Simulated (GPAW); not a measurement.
Two runs on SrGaSnH (P3m1).

The structure is trigonal, space group P3m1 (No. 156). Conventional cell: a = 4.483 Å, b = 4.483 Å, c = 5.191 Å, α = 90.00°, β = 90.00°, γ = 120.00°. Nearest to Sr lie 3 H at 2.61 Å. Nearest to Ga lie 1 H at 1.74 Å and 3 Sn at 2.70 Å. Nearest to Sn lie 3 Ga at 2.70 Å. Nearest to H lie 1 Ga at 1.74 Å and 3 Sr at 2.61 Å. Farther neighbours are not listed.

```
Sr Ga Sn H
1.0
     4.48290    0.00000    0.00000
    -2.24145    3.88231    0.00000
     0.00000    0.00000    5.19120
Sr Ga Sn H
1 1 1 1
Direct
  0.00000 0.00000 0.00000
  0.66667 0.33333 0.60060
  0.33333 0.66667 0.45210
  0.66667 0.33333 0.93660
```

The cell and positions come from the Crystallography Open Database and are kept as given unless a step says otherwise.

The first (GPAW, G0W0 on LDA, PAW, 3×3×2 mesh, 141 bands, screening to 78 eV, Godby-Needs plasmon pole) moved the gap on the mesh from 0.29 eV to 1.19 eV.

Question: What gap does the second give (GPAW, G0W0 on LDA, PAW, 3×3×2 mesh, 141 bands, screening to 78 eV, full frequency, Hilbert transform)?

1.17 eV, that is −0.01 eV from the first. These two treatments agree here; that need not hold for other pole counts or grids.

These stock PAW sets were not made for GW; the filled d or f shell of Ga lies in the frozen core, which bears on start and correction.

In the G0W0 run levels were corrected at 2 k points alone, so a gap called «on the mesh» is the least over those, and an edge elsewhere would be missed.

Measured cost of this study's runs, whether or not they are used above (GPAW, LDA, SrGaSnH, 4 atoms, cutoff 600 eV), all on 4 MPI ranks of Intel Xeon 6975P-C (Granite Rapids), shared host:

| run | k-mesh | bands | screening cutoff | frequencies | wall time |
| --- | --- | --- | --- | --- | --- |
| SCF | 6×6×6 | – | – | – | 11 s |
| states at fixed density | 3×3×2 | 314 | – | – | 38 s |
| G0W0 | 3×3×2 | 141 | 78 eV | plasmon pole | 17 s |
| G0W0 | 3×3×2 | 141 | 78 eV | full frequency | 34 s |

Each time is that of one step. Some steps read the files of earlier runs, which need not all be listed here.

[Paths, hosts, dates, memory and timing lines, banners, echoed tables and standing remarks are left out of the program output.]

[Logs are printed without paths, hosts, clocks, repeated set-up lines and the standing remarks that a program may print on its own settings, such as how far it seeks lower states.]

[Runs of the session that timed out or met a known fault of the program may be left out.]

[Hosts, paths, dates, database ids (printed as entryN), source tags and the programs' standing remarks are cut or masked in the printed files.]
